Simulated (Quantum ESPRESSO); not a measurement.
# Monolayer MgCl2, strain +4 %: surface electronic structure, part 3 of 4

Aim: the bands that angle-resolved photoemission would see on monolayer MgCl2, strain +4 %, and the vacuum level.

Quantum ESPRESSO 7.5; DFT, PBEsol, plane waves, ultrasoft GBRV pseudopotentials, scalar-relativistic.

So far, gap on the k-mesh (eV): step 2 (relaxing the atoms) 5.18.

## Step 5: Projected DOS and spectra

projwfc.x splits the states by atom and shell, which the spectra need, since each shell has its own cross section.

File projwfc.in:

```
&projwfc
  prefix = 'pes'
  outdir = './tmp'
  filpdos = 'pes'
  ngauss = 0
  degauss = 0.00882
  DeltaE = 0.05
  Emin = -34.4
  Emax = 7.6
/
```

Command:

```
$ OMP_NUM_THREADS=1 mpirun -n 4 projwfc.x -in projwfc.in > projwfc.out
```

The program printed:

```text
[banner, memory and clock lines left out]
Program PROJWFC v.7.5 starts

          URL

     ./tmp/pes.save/

     IMPORTANT: XC functional enforced from input :
     Exchange-correlation= PBESOL
                           (   1   4  10   8   0   0   0)
     Any further DFT definition will be discarded
     Please, verify this is what you really want

     negative rho (up, down):  3.071E-02 0.000E+00

     Gaussian broadening (read from input): ngauss,degauss=   0    0.008820

     Calling projwave ....
     one sub-group per band group will be used

     linear algebra parallelized on   4 procs

  Problem Sizes
  natomwfc =           13
  nx       =            7
  nbnd     =           20
  nkstot   =           10
  npwx     =         2177
  nkb      =           55

     Atomic states used for projection
     (read from pseudopotential files):

     state #   1: atom   1 (Cl ), wfc  1 (l=0 m= 1)
     state #   2: atom   1 (Cl ), wfc  2 (l=1 m= 1)
     state #   3: atom   1 (Cl ), wfc  2 (l=1 m= 2)
     state #   4: atom   1 (Cl ), wfc  2 (l=1 m= 3)
     state #   5: atom   2 (Mg ), wfc  1 (l=0 m= 1)
     state #   6: atom   2 (Mg ), wfc  2 (l=1 m= 1)
     state #   7: atom   2 (Mg ), wfc  2 (l=1 m= 2)
     state #   8: atom   2 (Mg ), wfc  2 (l=1 m= 3)
     state #   9: atom   2 (Mg ), wfc  3 (l=0 m= 1)
     state #  10: atom   3 (Cl ), wfc  1 (l=0 m= 1)
     state #  11: atom   3 (Cl ), wfc  2 (l=1 m= 1)
     state #  12: atom   3 (Cl ), wfc  2 (l=1 m= 2)
     state #  13: atom   3 (Cl ), wfc  2 (l=1 m= 3)

 k =   0.0000000000  0.0000000000  0.0000000000
==== e(   1) =   -78.86552 eV ====
     psi = 0.998*[#   5]
    |psi|^2 = 1.000
==== e(   2) =   -45.85527 eV ====
     psi = 1.000*[#   6]
    |psi|^2 = 1.000
==== e(   3) =   -45.81178 eV ====
     psi = 0.499*[#   7]+0.499*[#   8]
    |psi|^2 = 1.000
==== e(   4) =   -45.81178 eV ====
     psi = 0.499*[#   7]+0.499*[#   8]
    |psi|^2 = 1.000
==== e(   5) =   -18.59942 eV ====
     psi = 0.411*[#   1]+0.411*[#  10]+0.173*[#   9]+0.001*[#   2]+0.001*[#  11]

    |psi|^2 = 0.999
==== e(   6) =   -18.19476 eV ====
     psi = 0.499*[#   1]+0.499*[#  10]
    |psi|^2 = 0.997
==== e(   7) =    -7.24637 eV ====
     psi = 0.441*[#   2]+0.441*[#  11]+0.076*[#   9]+0.017*[#   1]+0.017*[#  10]
          +0.001*[#   5]
    |psi|^2 = 0.994
==== e(   8) =    -7.14343 eV ====
     psi = 0.458*[#   3]+0.458*[#  13]+0.031*[#   4]+0.031*[#  12]
    |psi|^2 = 0.981
==== e(   9) =    -7.14343 eV ====
     psi = 0.458*[#   3]+0.458*[#  13]+0.031*[#   4]+0.031*[#  12]
    |psi|^2 = 0.981
==== e(  10) =    -6.26010 eV ====
     psi = 0.494*[#   2]+0.494*[#  11]
    |psi|^2 = 0.988
==== e(  11) =    -5.78466 eV ====
     psi = 0.464*[#   4]+0.464*[#  12]+0.033*[#   3]+0.033*[#  13]
    |psi|^2 = 0.994
==== e(  12) =    -5.78466 eV ====
     psi = 0.464*[#   4]+0.464*[#  12]+0.033*[#   3]+0.033*[#  13]
    |psi|^2 = 0.994
==== e(  13) =    -0.56264 eV ====
     psi = 0.703*[#   9]+0.067*[#   1]+0.067*[#  10]+0.047*[#   2]+0.047*[#  11]

    |psi|^2 = 0.929
==== e(  14) =     0.76130 eV ====
     psi = 0.003*[#   2]+0.003*[#  11]
    |psi|^2 = 0.007
==== e(  15) =     2.01973 eV ====
     psi = 0.007*[#   9]+0.001*[#   1]+0.001*[#   2]+0.001*[#  10]+0.001*[#  11]

    |psi|^2 = 0.012
==== e(  16) =     2.14552 eV ====

    |psi|^2 = 0.000
[...]
psi = 0.023*[#   9]+0.001*[#   1]+0.001*[#   2]+0.001*[#  10]+0.001*[#  11]

[...]
psi = 0.004*[#   3]+0.004*[#  13]+0.003*[#   4]+0.003*[#  12]
[...]
k =   0.0000000000  0.1666666667  0.0000000000
[...]
psi = 0.998*[#   5]
[...]
psi = 1.000*[#   6]
[...]
psi = 0.499*[#   7]+0.499*[#   8]
[...]
psi = 0.499*[#   7]+0.499*[#   8]
[...]
psi = 0.421*[#   1]+0.421*[#  10]+0.154*[#   9]+0.001*[#   2]+0.001*[#  11]

[...]
psi = 0.498*[#   1]+0.498*[#  10]
[...]
psi = 0.326*[#   3]+0.326*[#  13]+0.110*[#   2]+0.110*[#  11]+0.076*[#   9]
          +0.011*[#   1]+0.011*[#  10]+0.007*[#   4]+0.007*[#  12]+0.001*[#   5]

[...]
psi = 0.465*[#   3]+0.465*[#  13]+0.025*[#   4]+0.025*[#  12]
[...]
psi = 0.338*[#   2]+0.338*[#  11]+0.082*[#   3]+0.082*[#  13]+0.054*[#   4]
          +0.054*[#  12]+0.025*[#   9]+0.007*[#   1]+0.007*[#  10]
[...]
psi = 0.384*[#   2]+0.384*[#  11]+0.056*[#   4]+0.056*[#  12]+0.055*[#   3]
          +0.055*[#  13]
[...]
psi = 0.377*[#   4]+0.377*[#  12]+0.112*[#   2]+0.112*[#  11]+0.008*[#   3]
          +0.008*[#  13]
[...]
psi = 0.472*[#   4]+0.472*[#  12]+0.026*[#   3]+0.026*[#  13]
[...]
psi = 0.679*[#   9]+0.056*[#   1]+0.056*[#  10]+0.038*[#   2]+0.038*[#  11]
          +0.016*[#   3]+0.016*[#  13]+0.002*[#   4]+0.002*[#  12]
[...]
psi = 0.011*[#   9]+0.002*[#   2]+0.002*[#  11]+0.001*[#   1]+0.001*[#  10]

[...]
psi = 0.012*[#   9]+0.001*[#   1]+0.001*[#   2]+0.001*[#  10]+0.001*[#  11]

[...]
psi = 0.001*[#   3]+0.001*[#  13]
[...]
psi = 0.017*[#   9]+0.001*[#   2]+0.001*[#  11]
[...]
psi = 0.002*[#   9]
[...]
psi = 0.002*[#   9]+0.001*[#   4]+0.001*[#  12]+0.001*[#   3]+0.001*[#  13]

[...]
k =   0.0000000000  0.3333333333  0.0000000000
[...]
psi = 0.997*[#   5]
[...]
psi = 0.999*[#   6]
[...]
psi = 0.499*[#   7]+0.499*[#   8]
[...]
psi = 0.499*[#   7]+0.499*[#   8]
[...]
psi = 0.445*[#   1]+0.445*[#  10]+0.106*[#   9]+0.001*[#   2]+0.001*[#  11]

[...]
psi = 0.496*[#   1]+0.496*[#  10]+0.003*[#   9]
[...]
psi = 0.355*[#   3]+0.355*[#  13]+0.126*[#   9]+0.061*[#   2]+0.061*[#  11]
          +0.010*[#   1]+0.010*[#  10]+0.003*[#   4]+0.003*[#  12]+0.002*[#   5]

[...]
+0.009*[#   3]+0.009*[#  13]+0.005*[#   1]+0.005*[#  10]
[...]
psi = 0.481*[#   3]+0.481*[#  13]+0.009*[#   4]+0.009*[#  12]
[...]
+0.065*[#  12]
[...]
psi = 0.253*[#   2]+0.253*[#  11]+0.245*[#   4]+0.245*[#  12]
[...]
psi = 0.488*[#   4]+0.488*[#  12]+0.009*[#   3]+0.009*[#  13]
[...]
+0.021*[#   2]+0.021*[#  11]+0.002*[#   4]+0.002*[#  12]
[...]
psi = 0.491*[#   3]+0.491*[#  13]
[...]
+0.001*[#   1]+0.001*[#  10]
[...]
psi = 0.260*[#   2]+0.260*[#  11]+0.238*[#   4]+0.238*[#  12]
[...]
psi = 0.497*[#   4]+0.497*[#  12]
[...]
+0.013*[#   2]+0.013*[#  11]
[...]
psi = 0.003*[#   4]+0.003*[#  12]+0.002*[#   2]+0.002*[#  11]
[...]
+0.004*[#   2]+0.004*[#  11]
[...]
psi = 0.022*[#   9]+0.003*[#   3]+0.003*[#  13]
[...]
k =   0.1666666667  0.1666666667  0.0000000000
[...]
psi = 0.997*[#   5]
[...]
psi = 0.999*[#   6]
[...]
+0.013*[#   1]+0.013*[#  10]+0.002*[#   4]+0.002*[#  12]+0.002*[#   5]

[...]
+0.027*[#  12]
[...]
+0.072*[#  12]+0.014*[#   9]+0.005*[#   1]+0.005*[#  10]
[...]
+0.070*[#  12]
[...]
+0.023*[#  13]+0.001*[#   9]
[...]
+0.003*[#  13]
[...]
+0.030*[#   3]+0.030*[#  13]+0.003*[#   4]+0.003*[#  12]
[...]
+0.002*[#   2]+0.002*[#  11]
[...]
psi = 0.004*[#   9]+0.004*[#   3]+0.004*[#  13]
[...]
psi = 0.011*[#   9]+0.001*[#   4]+0.001*[#  12]
[...]
+0.001*[#  11]
[...]
psi = 0.012*[#   9]+0.004*[#   3]+0.004*[#  13]
[...]
k =   0.1666666667  0.3333333333  0.0000000000
[...]
psi = 0.996*[#   5]+0.001*[#   3]+0.001*[#  13]
[...]
psi = 0.999*[#   6]
[...]
psi = 0.497*[#   1]+0.497*[#  10]+0.002*[#   9]
[...]
+0.010*[#   1]+0.010*[#  10]+0.002*[#   5]+0.001*[#   4]+0.001*[#  12]

[...]
+0.028*[#  12]+0.007*[#   9]
[...]
+0.065*[#  13]+0.007*[#   9]+0.003*[#   1]+0.003*[#  10]
[...]
+0.073*[#  12]
[...]
+0.014*[#  13]
[...]
psi = 0.400*[#   4]+0.400*[#  12]+0.098*[#   2]+0.098*[#  11]
[...]
+0.020*[#   2]+0.020*[#  11]+0.002*[#   4]+0.002*[#  12]+0.001*[#   5]

[...]
+0.003*[#   1]+0.003*[#  10]+0.001*[#   4]+0.001*[#  12]
[...]
+0.001*[#   1]+0.001*[#  10]
[...]
psi = 0.002*[#   9]+0.001*[#   3]+0.001*[#  13]
[...]
k =   0.1666666667 -0.5000000000  0.0000000000
[...]
psi = 0.996*[#   5]+0.002*[#   3]+0.002*[#  13]
[...]
psi = 0.999*[#   6]
[...]
psi = 0.466*[#   1]+0.466*[#  10]+0.064*[#   9]
[...]
psi = 0.497*[#   1]+0.497*[#  10]+0.001*[#   2]+0.001*[#  11]
[...]
+0.008*[#   1]+0.008*[#  10]+0.002*[#   5]
[...]
+0.002*[#  10]
[...]
+0.001*[#   1]+0.001*[#  10]
[...]
psi = 0.292*[#   4]+0.292*[#  12]+0.204*[#   2]+0.204*[#  11]
[...]
+0.012*[#   2]+0.012*[#  11]+0.001*[#   5]
[...]
+0.001*[#   1]+0.001*[#  10]
[...]
+0.002*[#   2]+0.002*[#  11]
[...]
k =   0.3333333333  0.3333333333  0.0000000000
[...]
psi = 0.995*[#   5]+0.002*[#   3]+0.002*[#  13]
[...]
psi = 0.999*[#   6]
[...]
+0.006*[#   1]+0.006*[#  10]+0.002*[#   5]
[...]
+0.007*[#  12]
[...]
+0.010*[#  13]+0.005*[#   9]+0.003*[#   1]+0.003*[#  10]
[...]
+0.057*[#  13]
[...]
+0.014*[#  13]
[...]
+0.007*[#   1]+0.007*[#  10]
[...]
+0.001*[#  13]
[...]
+0.005*[#   2]+0.005*[#  11]+0.002*[#   5]
[...]
psi = 0.004*[#   9]
[...]
psi = 0.005*[#   9]+0.004*[#   4]+0.004*[#  12]
[...]
psi = 0.018*[#   9]
[...]
k =   0.3333333333 -0.5000000000  0.0000000000
[...]
psi = 0.994*[#   5]+0.002*[#   3]+0.002*[#  13]
[...]
psi = 0.999*[#   6]
[...]
psi = 0.486*[#   1]+0.486*[#  10]+0.024*[#   9]+0.001*[#   2]+0.001*[#  11]

[...]
psi = 0.376*[#   3]+0.376*[#  13]+0.217*[#   9]+0.008*[#   2]+0.008*[#  11]
          +0.003*[#   1]+0.003*[#  10]+0.002*[#   5]
[...]
psi = 0.465*[#   3]+0.465*[#  13]+0.024*[#   2]+0.024*[#  11]+0.001*[#   6]

[...]
psi = 0.359*[#   4]+0.359*[#  12]+0.131*[#   2]+0.131*[#  11]+0.001*[#   1]
          +0.001*[#  10]
[...]
psi = 0.453*[#   2]+0.453*[#  11]+0.038*[#   3]+0.038*[#  13]+0.002*[#   9]
          +0.001*[#   1]+0.001*[#  10]
[...]
psi = 0.067*[#   9]+0.007*[#   2]+0.007*[#  11]+0.004*[#   3]+0.004*[#  13]
          +0.001*[#   1]+0.001*[#  10]
[...]
psi = 0.496*[#   9]+0.083*[#   3]+0.083*[#  13]+0.006*[#   1]+0.006*[#  10]
          +0.005*[#   2]+0.005*[#  11]+0.002*[#   5]
[...]
psi = 0.008*[#   9]+0.004*[#   3]+0.004*[#  13]
[...]
psi = 0.003*[#   4]+0.003*[#  12]
[...]
psi = 0.117*[#   9]+0.012*[#   3]+0.012*[#  13]+0.001*[#   1]+0.001*[#  10]

[...]
k =  -0.5000000000 -0.5000000000  0.0000000000
[...]
psi = 0.993*[#   5]+0.003*[#   3]+0.003*[#  13]+0.001*[#   9]
[...]
psi = 0.999*[#   6]
[...]
psi = 0.499*[#   7]+0.499*[#   8]
[...]
psi = 0.499*[#   7]+0.499*[#   8]
[...]
psi = 0.497*[#   1]+0.497*[#  10]+0.001*[#   2]+0.001*[#  11]
[...]
psi = 0.497*[#   1]+0.497*[#  10]+0.001*[#   2]+0.001*[#  11]
[...]
psi = 0.377*[#   3]+0.377*[#  13]+0.238*[#   9]+0.002*[#   5]
[...]
psi = 0.491*[#   3]+0.491*[#  13]+0.001*[#   6]
[...]
psi = 0.494*[#   4]+0.494*[#  12]
[...]
psi = 0.489*[#   2]+0.489*[#  11]+0.001*[#   1]+0.001*[#  10]
[...]
psi = 0.489*[#   2]+0.489*[#  11]+0.001*[#   1]+0.001*[#  10]
[...]
psi = 0.499*[#   4]+0.499*[#  12]
[...]
==== e(  13) =     1.57284 eV ====
     psi = 0.006*[#   2]+0.006*[#  11]
    |psi|^2 = 0.013
==== e(  14) =     1.57284 eV ====
     psi = 0.006*[#   2]+0.006*[#  11]
    |psi|^2 = 0.013
==== e(  15) =     2.86109 eV ====
     psi = 0.454*[#   9]+0.087*[#   3]+0.087*[#  13]+0.003*[#   5]
    |psi|^2 = 0.630
==== e(  16) =     4.29565 eV ====
     psi = 0.004*[#   4]+0.004*[#  12]
    |psi|^2 = 0.008
==== e(  17) =     4.62195 eV ====

    |psi|^2 = 0.002
==== e(  18) =     5.22235 eV ====
     psi = 0.267*[#   9]+0.029*[#   3]+0.029*[#  13]+0.001*[#   5]
    |psi|^2 = 0.327
==== e(  19) =     5.68079 eV ====

    |psi|^2 = 0.000
==== e(  20) =     6.06542 eV ====

    |psi|^2 = 0.001

Lowdin Charges:

     Atom #   1: total charge =   7.6790, s =  1.9289,
     Atom #   1: total charge =   7.6790, p =  5.7502, pz=  1.9284, px=  1.8402, py=  1.9815,
     Atom #   2: total charge =   8.4979, s =  2.4981,
     Atom #   2: total charge =   8.4979, p =  5.9998, pz=  1.9999, px=  1.9999, py=  1.9999,
     Atom #   3: total charge =   7.6790, s =  1.9289,
     Atom #   3: total charge =   7.6790, p =  5.7502, pz=  1.9284, px=  1.9815, py=  1.8402,
     Spilling Parameter:   0.0060
```

Run time: 1 s. Hardware: 4 MPI ranks of Arm Neoverse V2, shared host; 3.7 s of CPU time.

This step gave:

- zero of energy: valence-band maximum
- gap from the DOS mesh: 5.179 eV
- share of occupied states in no projected shell: 0.0081 of the occupied states in the window

The DOS has structure finer than the step of the table below, so its rows give means over 1 eV, whole bins alone (the curve runs from -14.6 to 9.67 eV). Peaks (eV: height): total -12.5: 11.8, -1.3: 9.28, -0.6: 8.99, 0.0: 9.30; Cl 3p -2.4: 2.59, -1.3: 9, -0.6: 8.88, 0.0: 9.27; Cl 3s -12.5: 11.5; Mg 3s 5.7: 0.608, 6.1: 0.649, 6.9: 1.17, 8.5: 0.965; Mg 3p* 8.3: 3.32, 8.8: 5.31, 9.2: 3.90.

* holds the states left over by the projection beside any projected weight of its own. Table of DOS by E, zero at the valence-band maximum; means over each step; values in states/eV/cell:

```tsv
E (eV)	total	Cl 3p	Cl 3s	Mg 3s	Mg 3p*
-14	0	0	0	0	0
-13	2.58	0.00634	2.41	0.163	7.6e-4
-12	1.42	0.00227	1.40	0.0151	5.5e-4
-11	0	0	0	0	0
-10	0	0	0	0	0
-9	0	0	0	0	0
-8	0	0	0	0	0
-7	0	0	0	0	0
-6	0	0	0	0	0
-5	0	0	0	0	0
-4	0	0	0	0	0
-3	0.877	0.692	0.0108	0.166	0.00821
-2	2.22	2.02	0.0242	0.140	0.0356
-1	5.18	5.07	0.0167	0.0204	0.0731
0	3.72	3.70	6.7e-4	7.3e-4	0.0173
1	0	0	0	0	0
2	0	0	0	0	0
3	0	0	0	0	0
4	0	0	0	0	0
5	0.0839	0.00837	0.0106	0.0583	0.00669
6	0.676	0.0773	0.0580	0.411	0.129
7	1.64	0.116	0.0416	0.482	1.00
8	3.11	0.0794	0.0106	0.217	2.81
9	3.72	0.0729	0.00925	0.164	3.47
```

Sums over each group's atoms; a table of it gives point samples, which can step over narrow peaks. Table of DOS of the group by E, zero at the valence-band maximum; values in states/eV:

```tsv
E (eV)	layer 1: Cl 3p	layer 3: Cl 3p	layer 1: Cl 3s	layer 3: Cl 3s	layer 2: Mg 3s
-14	0	0	0	0	0
-12	4.5e-6	4.5e-6	0.00441	0.00441	1.6e-5
-10	0	0	0	0	0
-8	0	0	0	0	0
-6	0	0	0	0	0
-4	0	0	0	0	0
-2	0.526	0.526	0.0144	0.0144	0.122
0	3.49	3.49	3.7e-4	3.7e-4	3.7e-4
2	0	0	0	0	0
4	0	0	0	0	0
6	0.0404	0.0404	0.0292	0.0292	0.415
8	0.0106	0.0106	0.00202	0.00202	0.0359
```

This run's widths, added to any smearing of the DOS itself: Gaussian 0.2 eV, Lorentzian 0.05 eV. Table of intensity by binding energy, zero at the valence-band maximum; values in % of the maximum within 13 eV:

```tsv
binding energy (eV)	21.2 eV	150 eV	250 eV	1486.7 eV	5414.7 eV
-1.0	0.506	0.489	0.426	0.132	0.0427
-0.5	1.66	1.59	1.39	0.426	0.134
0.0	80.6	77.5	67.4	20.6	6.35
0.5	79.5	76.4	66.5	20.3	6.31
1.0	23.7	22.9	20.0	6.15	1.96
1.5	82.1	79.3	69.1	21.3	6.79
2.0	14.6	14.4	12.6	4.16	1.56
2.5	29.3	29.3	25.7	8.65	3.35
3.0	3.58	3.56	3.12	1.05	0.395
3.5	0.349	0.347	0.304	0.101	0.0387
4.0	0.188	0.189	0.165	0.0562	0.0226
4.5	0.124	0.126	0.111	0.0391	0.0170
5.0	0.0896	0.0935	0.0824	0.0304	0.0145
5.5	0.0683	0.0736	0.0652	0.0255	0.0134
6.0	0.0540	0.0609	0.0542	0.0228	0.0132
6.5	0.0439	0.0525	0.0470	0.0215	0.0137
7.0	0.0364	0.0471	0.0426	0.0214	0.0149
7.5	0.0307	0.0440	0.0402	0.0223	0.0169
8.0	0.0263	0.0430	0.0397	0.0244	0.0197
8.5	0.0228	0.0441	0.0413	0.0281	0.0240
9.0	0.0199	0.0480	0.0456	0.0340	0.0304
9.5	0.0176	0.0560	0.0538	0.0435	0.0404
10.0	0.0156	0.0709	0.0690	0.0599	0.0571
10.5	0.0140	0.100	0.0985	0.0903	0.0878
11.0	0.0126	0.165	0.164	0.157	0.154
11.5	-	0.357	0.355	0.349	0.347
12.0	-	1.72	1.72	1.72	1.72
12.5	-	93.9	93.9	93.9	93.9
13.0	-	8.66	8.67	8.64	8.60
13.5	-	0.478	0.477	0.471	0.469
14.0	-	0.191	0.191	0.186	0.185
14.5	-	0.106	0.105	0.101	0.0996
```

Maxima picked by a test of local sharpness, so broad peaks and shoulders can be missing; peaks within 0.45 eV of a curve's cut are left out. Valence peaks, by row:

```tsv
photon energy (eV)	binding energy (eV)	height (% of the maximum within 13 eV)	main shell	its share (%)
21.2	2.508	29.94	Cl 3p	99.16
21.2	1.358	100	Cl 3p	99.95
21.2	0.6082	92.25	Cl 3p	99.98
21.2	0.05819	93.02	Cl 3p	99.99
150	12.51	100	Cl 3s	99.38
150	2.508	29.88	Cl 3p	95.42
150	1.358	96.63	Cl 3p	99.34
150	0.6082	88.75	Cl 3p	99.81
150	0.05819	89.36	Cl 3p	99.96
250	12.51	100	Cl 3s	99.39
250	2.508	26.23	Cl 3p	94.64
250	1.358	84.17	Cl 3p	99.26
250	0.6082	77.26	Cl 3p	99.8
250	0.05819	77.78	Cl 3p	99.96
1487	12.51	100	Cl 3s	99.59
1487	2.508	8.836	Cl 3p	85.71
1487	1.358	26.03	Cl 3p	97.94
1487	0.6082	23.64	Cl 3p	99.5
1487	0.05819	23.74	Cl 3p	99.92
5415	12.51	100	Cl 3s	99.71
5415	1.358	8.354	Cl 3p	93.96
5415	0.6082	7.355	Cl 3p	98.49
5415	0.05819	7.322	Cl 3p	99.77
```

The intensity has structure finer than the step of the table below, so its rows give means over 0.5 eV, whole bins alone (the curve runs from -14.6 to 1.47 eV). Peaks (eV: height): Cl K-beta -0.43: 99.8; Cl K-beta, E along x -1.43: 91.5, -0.23: 89.7; Cl K-beta, E along y -1.43: 91.5, -0.23: 89.7; Cl K-beta, E along z -0.63: 142; Cl L2,3 -12.53: 99.4.

Shapes are the site's partial DOS without matrix elements, which overweights lines from ligand s bands. Intensity against emission energy less the core level's binding energy, zero at the valence-band maximum; means over each step; values in % of the unpolarised maximum:

```tsv
emission energy less the core level's binding energy (eV)	Cl K-beta	Cl K-beta, E along x	Cl K-beta, E along y	Cl K-beta, E along z	Cl L2,3	Mg L2,3
-14.0	0.185	0.178	0.178	0.200	0.571	0.00684
-13.5	0.220	0.197	0.197	0.264	2.48	1.46
-13.0	0.302	0.231	0.231	0.445	34.2	38.9
-12.5	0.360	0.260	0.260	0.561	84.6	50.7
-12.0	0.306	0.263	0.263	0.394	19.0	3.69
-11.5	0.287	0.276	0.276	0.309	1.33	0.0158
-11.0	0.304	0.302	0.302	0.307	0.465	0.00307
-10.5	0.332	0.334	0.334	0.328	0.252	0.00186
-10.0	0.369	0.374	0.374	0.359	0.160	0.00131
-9.5	0.413	0.420	0.420	0.399	0.110	0.00103
-9.0	0.468	0.477	0.477	0.448	0.0810	8.8e-4
-8.5	0.534	0.547	0.547	0.508	0.0621	8.1e-4
-8.0	0.616	0.633	0.633	0.582	0.0492	7.9e-4
-7.5	0.719	0.742	0.742	0.674	0.0400	8.3e-4
-7.0	0.852	0.882	0.882	0.790	0.0333	9.1e-4
-6.5	1.03	1.07	1.07	0.941	0.0282	0.00105
-6.0	1.26	1.33	1.33	1.14	0.0243	0.00129
-5.5	1.60	1.69	1.69	1.41	0.0214	0.00168
-5.0	2.10	2.25	2.25	1.80	0.0193	0.00237
-4.5	2.92	3.19	3.19	2.39	0.0180	0.00373
-4.0	4.47	5.02	5.02	3.36	0.0182	0.00800
-3.5	8.35	9.88	9.88	5.26	0.0256	0.999
-3.0	19.7	24.6	24.6	9.95	0.174	35.6
-2.5	35.5	43.5	43.5	19.5	0.556	86.2
-2.0	52.8	59.6	59.6	39.1	0.446	32.7
-1.5	85.1	86.9	86.9	81.1	0.441	13.1
-1.0	93.0	78.8	78.8	121	0.267	4.27
-0.5	98.2	81.4	81.4	132	0.0979	0.873
0.0	77.2	79.0	79.0	73.5	0.0272	0.193
0.5	32.9	35.6	35.6	27.4	0.0106	0.00949
1.0	12.4	12.8	12.8	11.4	0.00755	0.00138
```

[end of part 3 of 4]

[Logs are printed without paths, hosts, clocks, repeated set-up lines and the standing remarks that a program may print on its own settings, such as how far it seeks lower states.]

[Hosts, paths, dates, database ids (printed as entryN), source tags and the programs' standing remarks are cut or masked in the printed files.]

[Maps of the electrostatic potential energy from the unnamed code leave out the sawtooth potential of an applied field or a dipole correction, so their vacuum need not be flat; work functions include it.]
